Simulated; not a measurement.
# Dielectric function and optical constants of CdI2, part 3 of 3

What colour and refractive index does CdI2 have at this level of theory? The cell comes from an older database entry, whose edges can differ from later determinations, mostly by under a per cent.

DFT, PBE, plane-wave PAW, default files, scalar-relativistic, independent-particle optical response without local fields.

So far, electronic dielectric constant ε∞, mean over x, y and z (by symmetry where fewer were run): step 3 (spectrum) 6.03.

## 4. Static response with local fields

A static field by perturbation theory: the induced potential is included, and the Born charges come with it.

This step: DFT, PBE, plane-wave PAW, default files, scalar-relativistic, static field response by perturbation theory with local fields.

Contents of input.yaml:

```yaml
crystal:
  lattice:
    - [4.244, 0.0, 0.0]
    - [-2.122, 3.6754118137, 0.0]
    - [0.0, 0.0, 6.859]
  atoms:
    - { symbol: I, position: [0.6666666667, 0.3333333333, 0.7508] }
    - { symbol: I, position: [0.3333333333, 0.6666666667, 0.2492] }
    - { symbol: Cd, position: [0.0, 0.0, 0.0] }
kpoints:
  mp_grid: { grid: [6, 6, 4] }
scf:
  occupations: { method: fixed }
hamiltonian:
  xc: pbe
  pseudopotentials: { kind: paw }
dielectric: {}
```

Launch:

```bash
$ dft run input.yaml --threads 4 --pin off --max-ram 8192MiB --backend cpu --events-out ev --progress --plain --runs-dir out
```

Numbers of over 12 decimals in the logs are rounded to 6 here.

Log:

```text
[...]
Crystal: 3 atoms, lattice volume = 106.990 Å³
Basis set: ecut = 420 eV, 2081 PW (Γ), exchange–correlation on 60×60×96 points (8 copies of the dense FFT grid, shifted against one another)
Bands: 33, of which v1, the nominal top of the filled ones, is band 27 counted from 1 (26 counted from 0)
Symmetry: 12 space group operations
k-points: 47 of 144 (irreducible under 2 space group operations, time reversal used)
[...]
SCF iter   1: F=—  HF=-23281.987729 eV  |F-HF|=—  |Δ(HF+E_count)|=         —  Δρ=5.92e-4  dr2=3.72e-4  ethr=1.77e-3  ⟨swp⟩=5.1  Hψ=5472  notcnv=0  defer=169
[...]
SCF iter  10: F=-23281.988073 eV  HF=-23281.988073 eV  |F-HF|=3.64e-12  |Δ(HF+E_count)|=  3.64e-11  Δρ=5.54e-8  dr2=2.79e-12  ethr=1.00e-12  ⟨swp⟩=11.5  Hψ=7275  notcnv=0
SCF 1 converged in 10 iterations: F = -23281.988073 eV  dr2 = 2.79e-12
[...]
DFPT response loops at Γ: preconditioner auto → Resta (q_TF=auto, 2.434 Å⁻¹)  ε∞=5.0 (no band partly filled); β = 1.00, the filter's whole step (`scf.mixing.beta` (0.50) is not read by the response loops at its default; to damp them type it under 1.00, their step now; it binds the ground state too); Broyden in place of MSR1
── the response to a field inside a basis, on 10×10×6 k-points: an SCF that follows is theirs, and a resumed run solves both again ──
Bands: 28, of which v1, the nominal top of the filled ones, is band 27 counted from 1 (26 counted from 0)
k-points: 165 of 600 (irreducible under 4 space group operations)
[...]
Eigensolver: Dense (165 Hₖ)
SCF iter   1: F=—  HF=-23281.975132 eV  |F-HF|=—  |Δ(HF+E_count)|=         —  Δρ=2.00e-4  dr2=8.20e-6  ethr=1.00e-1
[...]
SCF iter   4: F=-23281.975142 eV  HF=-23281.975142 eV  |F-HF|=2.60e-8  |Δ(HF+E_count)|=   7.74e-8  Δρ=3.75e-6  dr2=2.53e-8  ethr=2.92e-10
SCF 1 converged in 4 iterations: F = -23281.975142 eV  dr2 = 2.53e-8
[...]
SCF converged after 10 iterations
Free energy (F): -23281.988073 eV
[...]
Internal energy: -23281.988073 eV  (E = F + TS)
E sigma→0 (E₀):  -23281.988073 eV
Fermi energy:    6.230244 eV
[...]
--- Band table (eV; the first three rows and the last of 47) ---
  k-point 0: bands = [... 23 lower, 5.9267, 6.0821, 6.0821, 6.1021, 8.7331, 10.7001, 12.5852, 12.5852, ... 2 higher]
  k-point 1: bands = [... 23 lower, 5.8504, 5.8504, 6.1700, 6.1700, 9.3352, 10.7361, 12.4776, 12.4776, ... 2 higher]
  k-point 2: bands = [... 23 lower, 5.8033, 5.8033, 6.2288, 6.2288, 9.8592, 10.7469, 12.3793, 12.3793, ... 2 higher]
  k-point 46: bands = [... 23 lower, 4.3482, 4.5625, 5.4864, 5.9355, 9.2813, 11.7596, 12.8036, 12.8675, ... 2 higher]
--- Dielectric response (ions clamped): 3 representative field directions + reference, inside a basis on a mesh of 600 k-points (Σ response iterations 18) ---
  ε∞ (high-frequency dielectric tensor):
        5.643268     0.000000     0.000000
        0.000000     5.643268    -0.000000
        0.000000    -0.000000     4.726889
  Born effective charges Z* (e; rows j = field, columns β = displacement):
    site 0:
        -1.48606   -0.00000    0.00000
        -0.00000   -1.48606   -0.00000
         0.00000   -0.00000   -0.85011
    site 1:
        -1.48606    0.00000   -0.00000
         0.00000   -1.48606   -0.00000
         0.00000   -0.00000   -0.85011
    site 2:
         2.97212   -0.00000    0.00000
         0.00000    2.97212    0.00000
         0.00000    0.00000    1.70021
  Z* charge neutrality: 1.176e-3 e pre-enforcement
  solved inside a basis spanned on kpoints, on 10×10×6 k-points, its susceptibility summed on 12×12×6: ε∞ is read to err by 1.9e-2, Z* by 2.2e-2 e (field_mesh: kpoints solves on kpoints); Z* is corrected for what the basis lacks
```

The job ended after 37 s (4 threads of Intel Xeon Platinum 8559C (Emerald Rapids), shared host; peak memory 1.6 GiB).

This step gave:

```
electronic dielectric constant ε∞, mean over x, y and z (by symmetry where fewer were run) : 5.338
```

ε∞ with local fields:

```
5.64 0.00 0.00
0.00 5.64 0.00
0.00 0.00 4.73
```

Diagonal elements. Born, by row:

```
atom  Z*xx (e)  Z*yy (e)  Z*zz (e)
  I1    -1.486    -1.486     -0.85
  I2    -1.486    -1.486     -0.85
 Cd3     2.972     2.972       1.7
```

Mean Born charges are I -1.27 and Cd +2.55, against formal valences of -1 and +2. They are far from isotropic: Cd has +2.97, +2.97 and +1.70 along x, y and z.

## 5. Outcome

| Property | Result |
| --- | --- |
| gap on the path | 2.40 eV |
| least direct gap on the path | 2.63 eV |
| electronic dielectric constant ε∞, mean over x, y and z (by symmetry where fewer were run) (independent particles) | 6.03 |
| absorption onset, first axis (α over 10⁴ cm⁻¹, or the direct gap if that lies higher) | 2.67 eV |
| main peak of Im epsilon, first axis | 5.39 eV |
| centre of weight of the strongest loss peak in the window, first axis | 16.4 eV |
| photocurrent from vertical transitions in a film 500 nm thick on a perfect mirror (two passes), AM1.5G, no front reflection, all carriers collected | 4.31 mA/cm² |
| electronic dielectric constant ε∞, mean over x, y and z (by symmetry where fewer were run) (static response with local fields) | 5.34 |

What this shows: At this level (PBE, independent particles) CdI2 has a mean ε∞ = 6.03 (5.34 with local fields) and n = 2.49 at 1550 nm (E ∥ x); absorption sets in near 2.7 eV, and Im ε peaks at 5.4 eV (E ∥ x). The gap is indirect (2.40 eV), so absorption without phonons can begin only at the direct gap of 2.63 eV. The absorption coefficient passes 10⁴ cm⁻¹ at 2.67 eV, inside the visible range. The strongest loss structure up to 22 eV has its centre of weight at 16.4 eV; a free-electron gas of the 36.7 electrons in the f-sum would put its plasmon at 21.7 eV. Distinct maxima of Im ε, read by a parabola through the highest points, lie at 3.94 eV (10), 5.39 eV (10), 6.49 eV (7.4) and 8.05 eV (6.4) for E ∥ x or y. The f-sum over the summed bands holds 36.7 of the cell's 54 electrons outside the frozen cores, 32 of which lie in bands more than 12 eV below the Fermi level, whose transitions come at higher energies. Up to 22 eV the strength has a mean oscillator energy of 6.8 eV, well above the main peak, so higher transitions carry much of it. Through 1 µm of it, D65 light comes out yellow-green (x = 0.394, y = 0.475; 63 % transmitted). A larger true gap would move the edge to shorter wavelengths and change the colour. At 1064 nm the birefringence n(z) − n(x) is -0.035: the crystal is uniaxial negative at this level. In the base spectrum excitons and phonon-assisted transitions are missing, and so are local fields; PBE gaps are as a rule too small, which pulls the onset down and ε∞ up. In the base run ε includes the program's bounded estimate of what the bands above those summed add. Spin-orbit coupling is left out although heavy atoms are present.

[Logs are printed without paths, hosts, clocks, repeated set-up lines and the standing remarks that a program may print on its own settings, such as how far it seeks lower states.]

[Hosts, paths, dates, database ids (printed as entryN), source tags and the programs' standing remarks are cut or masked in the printed files.]
